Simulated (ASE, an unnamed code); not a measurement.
# SnP3(010) slab with F (97 atoms): cheaper and dearer calculations compared

One fixed geometry of SnP3(010) slab with F (97 atoms) is solved on a ladder of settings. A setting counts as converged where the r.m.s. difference of forces stays under 1 % of the r.m.s. force.

Calculated with the unnamed code; Kohn-Sham DFT, PBE+D3(BJ), PAW (set soft_2), plane waves.

### Step 1. Set-up

The cell holds 97 atoms: 24 Sn, 72 P and 1 F. Its edges and angles: a = 14.757 Å, b = 10.512 Å, c = 28.602 Å, α = 90.0°, β = 90.0°, γ = 90.0°. It derives from SnP3 (R-3m, COD entry). R-3m (COD entry) SnP3 (cell 7.378, 7.378, 10.51, 90, 90, 120), (010) slab of 2 repeat layers, 2 x 1 surface cells, 16 Å of vacuum; 1 F on top sites; displaced by a Gaussian of 0.03 Å. Regions: slab, 96 atoms (24 Sn and 72 P); F adsorbates, 1 atom (1 F). Vacuum lies along c.

Limits known from the start: The electron count is odd and the run has no spin polarisation, so levels at the top are partly filled by construction. Sampling is at Γ alone, for a cell whose shortest periodic width is 11 Å.

### Step 2. Plane-wave single point

The first run fixes the reference, at a cutoff of 420 eV.

Contents of input.yaml:

```yaml
crystal:
  lattice:
    - [14.757, 0.0, 0.0]
    - [0.0, 10.5125, 0.0]
    - [0.0, 0.0, 28.60232]
  atoms:
    - { symbol: Sn, position: [0.49989, 0.07668, 0.42829] }
    - { symbol: Sn, position: [0.2447, 0.92565, 0.35372] }
    - { symbol: Sn, position: [0.49412, 0.74334, 0.28131] }
    - { symbol: Sn, position: [0.49492, 0.59203, 0.42719] }
    - { symbol: Sn, position: [0.24323, 0.41004, 0.35306] }
    - { symbol: Sn, position: [0.49865, 0.2571, 0.27822] }
    - { symbol: P, position: [0.13186, 0.71781, 0.38793] }
    - { symbol: P, position: [0.2468, 0.72044, 0.2867] }
    - { symbol: P, position: [0.36056, 0.71964, 0.38881] }
    - { symbol: P, position: [0.11259, 0.28734, 0.39406] }
    - { symbol: P, position: [0.38294, 0.27951, 0.39421] }
    - { symbol: P, position: [0.49777, 0.28807, 0.49805] }
    - { symbol: P, position: [0.38176, 0.38015, 0.46229] }
    - { symbol: P, position: [0.49651, 0.38604, 0.36177] }
    - { symbol: P, position: [0.10839, 0.38112, 0.46185] }
    - { symbol: P, position: [0.3581, 0.94732, 0.46857] }
    - { symbol: P, position: [0.13003, 0.95487, 0.46931] }
    - { symbol: P, position: [0.49652, 0.95104, 0.34577] }
    - { symbol: P, position: [0.38, 0.05376, 0.31401] }
    - { symbol: P, position: [0.24586, 0.05118, 0.43383] }
    - { symbol: P, position: [0.11036, 0.05224, 0.31453] }
    - { symbol: P, position: [0.36695, 0.61688, 0.31916] }
    - { symbol: P, position: [0.13106, 0.61318, 0.31931] }
    - { symbol: P, position: [0.24989, 0.61161, 0.42186] }
    - { symbol: Sn, position: [0.24596, 0.08006, 0.6511] }
    - { symbol: Sn, position: [0.49728, 0.92771, 0.57826] }
    - { symbol: Sn, position: [0.24684, 0.74477, 0.50149] }
    - { symbol: Sn, position: [0.24313, 0.59409, 0.65132] }
    - { symbol: Sn, position: [0.49413, 0.41304, 0.57828] }
    - { symbol: Sn, position: [0.2472, 0.2578, 0.50239] }
    - { symbol: P, position: [0.38656, 0.71355, 0.61221] }
    - { symbol: P, position: [0.49646, 0.71802, 0.51028] }
    - { symbol: P, position: [0.11289, 0.71882, 0.61281] }
    - { symbol: P, position: [0.36094, 0.28538, 0.61861] }
    - { symbol: P, position: [0.13255, 0.27885, 0.62022] }
    - { symbol: P, position: [0.24543, 0.28334, 0.72036] }
    - { symbol: P, position: [0.13043, 0.37905, 0.68474] }
    - { symbol: P, position: [0.24747, 0.38257, 0.58222] }
    - { symbol: P, position: [0.35874, 0.38337, 0.68656] }
    - { symbol: P, position: [0.1118, 0.95251, 0.69321] }
    - { symbol: P, position: [0.38167, 0.94814, 0.69367] }
    - { symbol: P, position: [0.24228, 0.95635, 0.57115] }
    - { symbol: P, position: [0.12553, 0.0537, 0.53683] }
    - { symbol: P, position: [0.49642, 0.04576, 0.65809] }
    - { symbol: P, position: [0.35867, 0.04999, 0.53817] }
    - { symbol: P, position: [0.11185, 0.61661, 0.54311] }
    - { symbol: P, position: [0.38525, 0.61966, 0.54255] }
    - { symbol: P, position: [0.49502, 0.62101, 0.6448] }
    - { symbol: Sn, position: [0.99653, 0.07662, 0.42892] }
    - { symbol: Sn, position: [0.74754, 0.92466, 0.35608] }
    - { symbol: Sn, position: [0.00103, 0.74035, 0.27918] }
    - { symbol: Sn, position: [0.99589, 0.58781, 0.42866] }
    - { symbol: Sn, position: [0.74905, 0.4123, 0.35391] }
    - { symbol: Sn, position: [0.99505, 0.2557, 0.2783] }
    - { symbol: P, position: [0.6321, 0.7191, 0.38745] }
    - { symbol: P, position: [0.74676, 0.71426, 0.28602] }
    - { symbol: P, position: [0.85858, 0.72139, 0.38843] }
    - { symbol: P, position: [0.61132, 0.27692, 0.39315] }
    - { symbol: P, position: [0.88459, 0.28265, 0.39433] }
    - { symbol: P, position: [0.99648, 0.27709, 0.49625] }
    - { symbol: P, position: [0.88363, 0.38491, 0.4631] }
    - { symbol: P, position: [0.99727, 0.38141, 0.35981] }
    - { symbol: P, position: [0.61041, 0.38421, 0.46297] }
    - { symbol: P, position: [0.85898, 0.95057, 0.46734] }
    - { symbol: P, position: [0.63298, 0.94939, 0.4687] }
    - { symbol: P, position: [0.99681, 0.94793, 0.3458] }
    - { symbol: P, position: [0.87833, 0.05439, 0.31266] }
    - { symbol: P, position: [0.74615, 0.05244, 0.43546] }
    - { symbol: P, position: [0.60936, 0.05345, 0.31285] }
    - { symbol: P, position: [0.86044, 0.6117, 0.32038] }
    - { symbol: P, position: [0.62937, 0.6165, 0.32118] }
    - { symbol: P, position: [0.74186, 0.61598, 0.42356] }
    - { symbol: Sn, position: [0.74433, 0.07135, 0.65205] }
    - { symbol: Sn, position: [0.99518, 0.91855, 0.57742] }
    - { symbol: Sn, position: [0.74602, 0.73612, 0.5027] }
    - { symbol: Sn, position: [0.74577, 0.59311, 0.65343] }
    - { symbol: Sn, position: [0.99359, 0.41037, 0.57809] }
    - { symbol: Sn, position: [0.74743, 0.25506, 0.50347] }
    [... 13 atom lines left out ...]
    - { symbol: P, position: [0.99548, 0.05144, 0.65812] }
    - { symbol: P, position: [0.86139, 0.0493, 0.53788] }
    - { symbol: P, position: [0.61082, 0.6195, 0.54459] }
    - { symbol: P, position: [0.88386, 0.61319, 0.54399] }
    - { symbol: P, position: [0.99735, 0.6078, 0.6451] }
    - { symbol: F, position: [0.11275, 0.71904, 0.67026] }
kpoints:
  mp_grid: { grid: [1, 1, 1] }
hamiltonian:
  xc: pbe
  dispersion: d3bj
scf:
  occupations: { method: gaussian, width: 0.05 }
output:
  forces: true
  populations: true
  dos:
    method: { smearing: { sigma: 0.1 } }
    de: 0.1
    projected: { site_lists: { F: [F], P: [P], Sn: [Sn], F_adsorbates: [96] } }
  eigenvalues: true
  write_density: true
  write_potential: true
  volumetric_format: npy
```

Run with:

```bash
$ dft run input.yaml --threads 8 --pin off --max-ram 15872MiB --backend cpu --events-out ev --progress --plain --runs-dir out
```

Numbers of over 12 decimals in the logs are rounded to 6 here.

Log:

```text
Engine: dft, x86_64-unknown-linux-gnu
Pseudopotentials: kind: paw
Pseudopotential: Sn, paw, valence charge 14, recommended cutoff 420 eV (normal), Sn.paw
Pseudopotential: P, paw, valence charge 5, recommended cutoff 420 eV (normal), P.paw
Pseudopotential: F, paw, valence charge 7, recommended cutoff 420 eV (normal), F.paw
[... 5 lines on functional and potentials left out ...]
Crystal: 97 atoms, lattice volume = 4437.163 Å³
Basis set: ecut = 420 eV, 86785 PW (Γ), exchange–correlation on 200×144×384 points (8 copies of the dense FFT grid, shifted against one another)
Bands: 449, of which v1, the nominal top of the filled ones, is band 352 counted from 1 (351 counted from 0)
Symmetry: 1 space group operations
Space group: P1 (ITA 1), of the structure as read, at distance tolerance 1.6e-4 Å
k-points: 1
[... 7 lines on functional and potentials left out ...]
Initial density: superposition of atomic densities (neutral atoms: chi_scale 0, normalization atom), corrected by the library's trained network
Initial wavefunctions: pseudopotential atomic-orbital guess
Functional: x = pbe(κ = 0.804, μ = 0.219515), c = pbe(β = 0.066725)
SCF iter   1: F=—  HF=-199813.185660 eV  |F-HF|=—  |Δ(HF+E_count)|=         —  Δρ=4.17e-3  dr2=1.05e1  ethr=1.77e-3  ⟨swp⟩=8.0  Hψ=2329  notcnv=0  defer=61
preconditioner: auto → LDOS  [insulator: Δε(μ)=0.107 eV  Ē_g=8.074 eV  σ=0.050 eV  W_gap=0.61  n_scr=612 (ndim 8)  ℏωp=12.0 eV  f_vac=0.491  D(μ)=33.45/eV (n_scr^D=116)  ε∞_Penn≈3.2  β→1.0]
SCF iter   2: F=—  HF=-199812.796912 eV  |F-HF|=—  |Δ(HF+E_count)|=   3.89e-1  Δρ=2.48e-3  dr2=1.05e0  ethr=1.49e-3  ⟨swp⟩=1.0  Hψ=517  notcnv=0  defer=64
SCF iter   3: F=—  HF=-199812.717099 eV  |F-HF|=—  |Δ(HF+E_count)|=   7.98e-2  Δρ=1.28e-3  dr2=4.70e-1  ethr=1.50e-4  ⟨swp⟩=3.0  Hψ=544  notcnv=0  defer=87
SCF iter   4: F=—  HF=-199812.694810 eV  |F-HF|=—  |Δ(HF+E_count)|=   2.23e-2  Δρ=5.66e-4  dr2=1.18e-1  ethr=6.69e-5  ⟨swp⟩=1.0  Hψ=362  notcnv=0  defer=87
SCF iter   5: F=—  HF=-199812.690605 eV  |F-HF|=—  |Δ(HF+E_count)|=   4.21e-3  Δρ=1.36e-4  dr2=4.44e-3  ethr=1.68e-5  ⟨swp⟩=2.0  Hψ=380  notcnv=0  defer=87
SCF iter   6: F=—  HF=-199812.690673 eV  |F-HF|=—  |Δ(HF+E_count)|=   6.79e-5  Δρ=5.56e-5  dr2=4.15e-4  ethr=6.32e-7  ⟨swp⟩=2.0  Hψ=546  notcnv=0  defer=87
SCF iter   7: F=—  HF=-199812.690767 eV  |F-HF|=—  |Δ(HF+E_count)|=   9.48e-5  Δρ=2.61e-5  dr2=1.10e-4  ethr=5.91e-8  ⟨swp⟩=2.0  Hψ=714  notcnv=0  defer=87
SCF iter   8: F=—  HF=-199812.690762 eV  |F-HF|=—  |Δ(HF+E_count)|=   5.17e-6  Δρ=1.19e-5  dr2=2.28e-5  ethr=1.56e-8  ⟨swp⟩=2.0  Hψ=534  notcnv=0  defer=87
SCF iter   9: F=—  HF=-199812.691379 eV  |F-HF|=—  |Δ(HF+E_count)|=   6.17e-4  Δρ=5.20e-6  dr2=3.82e-6  ethr=3.24e-9  ⟨swp⟩=2.0  Hψ=581  notcnv=0  defer=87
SCF iter  10: F=—  HF=-199812.691379 eV  |F-HF|=—  |Δ(HF+E_count)|=   3.56e-7  Δρ=2.24e-6  dr2=5.59e-7  ethr=5.44e-10  ⟨swp⟩=2.0  Hψ=582  notcnv=0  defer=87
SCF iter  11: F=—  HF=-199812.691379 eV  |F-HF|=—  |Δ(HF+E_count)|=   2.61e-7  Δρ=1.12e-6  dr2=1.12e-7  ethr=1.42e-11  ⟨swp⟩=25.0  Hψ=4750  notcnv=0
SCF iter  12: F=-199812.691380 eV  HF=-199812.691379 eV  |F-HF|=1.15e-7  |Δ(HF+E_count)|=   1.76e-7  Δρ=5.19e-7  dr2=2.36e-8  ethr=1.42e-11  ⟨swp⟩=10.0  Hψ=2992  notcnv=0
SCF 1 converged in 12 iterations: F = -199812.691380 eV  dr2 = 2.36e-8
  greatest PAW one-centre occupation: 0.992 electrons in one spin orbital (limit 2), on the Sn atom at site 27 (counted from 0), in its partial waves of l = 2
WARN: The output density's exchange-correlation potential varies sharply where the density is thin. Do not read a vacuum level from v_tot or v_xc, or from such a field of the output density. On a cell that repeats whose density bears no net charge and no dipole along the vacuum's axis use v_es (v_loc + v_h of the components); [...]
SCF converged after 12 iterations
Free energy (F): -199812.691380 eV
Harris-Foulkes:  -199812.691379 eV  (|F-HF|=1.15e-7)
Internal energy: -199812.640362 eV  (E = F + TS)
E sigma→0 (E₀):  -199812.665871 eV
Entropy (-TS):   -0.051018 eV (-0.526 meV/atom)
Fermi energy:    1.278537 eV
--- Per-component energies (eV) ---
  E_band       = -6987.620792
  E_kinetic    = 9687.444788
  E_local      = -444010.829679  (includes V_loc(G=0)·N_el)
  E_nonlocal   = 1741.327299
  E_hartree    = 220729.813358
  E_xc         = -13649.620747
  E_vxc        = -6729.769432  (∫ρ·V_xc dr)
  E_paw        = -140465.758130  (= ΣΔE_a)
  E_vpaw       = -9135.436238  (= ΣTr[D̂ρ^β])
  E_aug_tail   = 0.002287  (compensation charges beyond the density's cutoff)
  E_ewald      = 166185.330127
  E_disp       = -30.349665  (pairwise vdW)
  E_smearing   = -0.051018  (= −TS)
  E_closure    = -0.000000  (closes the sum)
  Σ components = -199812.691380   (vs F -199812.691380, Δ=0.00e0)
--- Forces (eV/Å), atoms counted from 1 ---
  atom   1  Sn    -0.29692141    -0.13680365     0.09790384
  atom   2  Sn     0.07882763     0.16223980    -0.61835955
  atom   3  Sn     0.47537720     0.89897368    -0.45486432
  atom   4  Sn     0.18554293     0.10305098     0.21098918
  atom   5  Sn     0.57643190    -0.12867647    -0.06909734
  atom   6  Sn    -0.06724154    -0.84909914     0.79279203
  atom   7  P     -0.14663512    -0.70445841    -0.07741081
  atom   8  P      0.17593852    -0.21108524     0.20540150
  atom   9  P      0.46117269    -0.42568763    -0.53275634
  atom  10  P     -0.20151625    -0.76814664     0.00905742
  atom  11  P     -0.19343592    -0.05050104     0.04477586
  atom  12  P     -0.20380902    -0.19834582    -0.06059619
  atom  13  P      0.01767438     0.24591473     0.13847743
  atom  14  P      0.10696743    -0.23061670    -0.08735665
[...]
atom  96  P     -1.72258888    -0.72508087    -1.87353742
  atom  97  F      0.80655352     1.73022895     5.34363144
  max |Σ_I F_I| component: 1.54e-5 eV/Å
--- Band table (eV) ---
  k-point 0: bands = ["-25.3239", "-20.6271", "-20.6173", "-20.5739", [... 433 levels ...], "4.8034", "4.8329", "4.8946", "4.9301", "4.9864", "4.9995", "5.0316", "5.0508", "5.0775", "5.1133", "5.1366", "5.1979"]
--- Löwdin populations: 97 sites ---
  site symbol       q [e]
     0     Sn     13.6706
     1     Sn     13.6209
     2     Sn     13.7115
[...]
96      F      7.4091
  spilling = 0.008314 (of n_electrons = 703.000000)
```

Wall time 31 s (8 threads of Intel Xeon Platinum 8488C (Sapphire Rapids), shared host); peak memory 5.6 GiB; 3.9 min of CPU time.

The column dr2 measures how far the density is from self-consistency, as an energy; F and HF (Harris–Foulkes) agree once it is small.

The program notes that the exchange-correlation potential is rough where the density is thin.

Read from the output:

| Quantity | Value |
| --- | --- |
| free energy | -199812.6914 eV |
| free energy per atom | -2059.9247 eV/atom |
| SCF cycles | 12 |
| r.m.s. force component | 0.6172 eV/Å |
| longest force | 5.674 eV/Å |
| Fermi energy | 1.279 eV |
| levels partly filled by over 2 per cent | 3 |
| spilling of the projection | 0.008314 |

The r.m.s. force component of 0.62 eV/Å sets the scale for the differences below.

### Step 3. Cutoff 300 eV

A lower cutoff means fewer plane waves; the question is what that does to the forces. It goes from 420 to 300 eV.

input.yaml, the sections that differ from step 2:

```yaml
output:
  forces: true
  populations: true
  dos:
    method: { smearing: { sigma: 0.15 } }
    de: 0.1
    projected: { site_lists: { F: [F], P: [P], Sn: [Sn], F_adsorbates: [96] } }
  eigenvalues: true
basis:
  ecutwfc: "300 eV"
# crystal, kpoints, hamiltonian, scf: as in step 2
```

Log:

```text
Warning: basis.ecutwfc = 300 eV is below the records' recommended 420 eV, and the density's cutoff is lower with it unless basis.ecutrho_ratio is high enough to keep the records' density cutoff: compare with a run at a higher cutoff
[...]
Crystal: 97 atoms, lattice volume = 4437.163 Å³
Basis set: ecut = 300 eV, 52321 PW (Γ), exchange–correlation on 180×120×324 points (8 copies of the dense FFT grid, shifted against one another)
Bands: 449, of which v1, the nominal top of the filled ones, is band 352 counted from 1 (351 counted from 0)
Symmetry: 1 space group operations
[...]
k-points: 1
[...]
SCF iter   1: F=—  HF=-199808.692901 eV  |F-HF|=—  |Δ(HF+E_count)|=         —  Δρ=4.45e-3  dr2=1.03e1  ethr=1.77e-3  ⟨swp⟩=8.0  Hψ=2314  notcnv=0  defer=59
[...]
SCF iter  11: F=-199808.225843 eV  HF=-199808.225843 eV  |F-HF|=1.12e-8  |Δ(HF+E_count)|=   5.21e-8  Δρ=8.57e-7  dr2=8.62e-8  ethr=1.42e-11  ⟨swp⟩=18.0  Hψ=2943  notcnv=0
SCF 1 converged in 11 iterations: F = -199808.225843 eV  dr2 = 8.62e-8
[...]
SCF converged after 11 iterations
Free energy (F): -199808.225843 eV
[...]
Internal energy: -199808.175034 eV  (E = F + TS)
E sigma→0 (E₀):  -199808.200438 eV
Entropy (-TS):   -0.050808 eV (-0.524 meV/atom)
Fermi energy:    1.278292 eV
[...]
--- Forces (eV/Å), atoms counted from 1 ---
  atom   1  Sn    -0.30115583    -0.13145969     0.09947499
  atom   2  Sn     0.07968140     0.15874320    -0.62215615
  atom   3  Sn     0.47571182     0.90618988    -0.47044642
  atom   4  Sn     0.18617588     0.09405740     0.21577223
  atom   5  Sn     0.58118639    -0.12874886    -0.07948384
  atom   6  Sn    -0.06878160    -0.84980674     0.78111266
  atom   7  P     -0.14218174    -0.70417931    -0.08108860
  atom   8  P      0.17447182    -0.21677298     0.20141658
  atom   9  P      0.45109348    -0.42771719    -0.53265875
  atom  10  P     -0.21241211    -0.76329661     0.01816498
  atom  11  P     -0.18583782    -0.04586349     0.05086734
  atom  12  P     -0.20154288    -0.19585692    -0.07196975
  atom  13  P      0.02648761     0.24287758     0.13327441
  atom  14  P      0.10617044    -0.23582721    -0.08220075
[...]
atom  96  P     -1.72546081    -0.72467471    -1.86768610
  atom  97  F      0.81474522     1.74091535     5.35074430
  max |Σ_I F_I| component: 3.91e-5 eV/Å
--- Band table (eV) ---
[...]
--- Löwdin populations: 97 sites ---
  site symbol       q [e]
     0     Sn     13.6700
     1     Sn     13.6205
     2     Sn     13.7108
[...]
96      F      7.4235
  spilling = 0.008288 (of n_electrons = 703.000000)
```

The job ended after 16 s (8 threads; peak memory 3.6 GiB; 2 min of CPU time).

The program notes that the cutoff lies under the one recommended for these potentials.

Forces differ from the reference by 5.9 meV/Å r.m.s., 0.96 % of their size, within a tolerance of 1 %; the energy by +46 meV/atom. The setting is coarser than the default on purpose.

[end of part 1 of 3]

[Logs are printed without paths, hosts, clocks, repeated set-up lines and the standing remarks that a program may print on its own settings, such as how far it seeks lower states.]

[Hosts, paths, dates, database ids (printed as entryN), source tags and the programs' standing remarks are cut or masked in the printed files.]
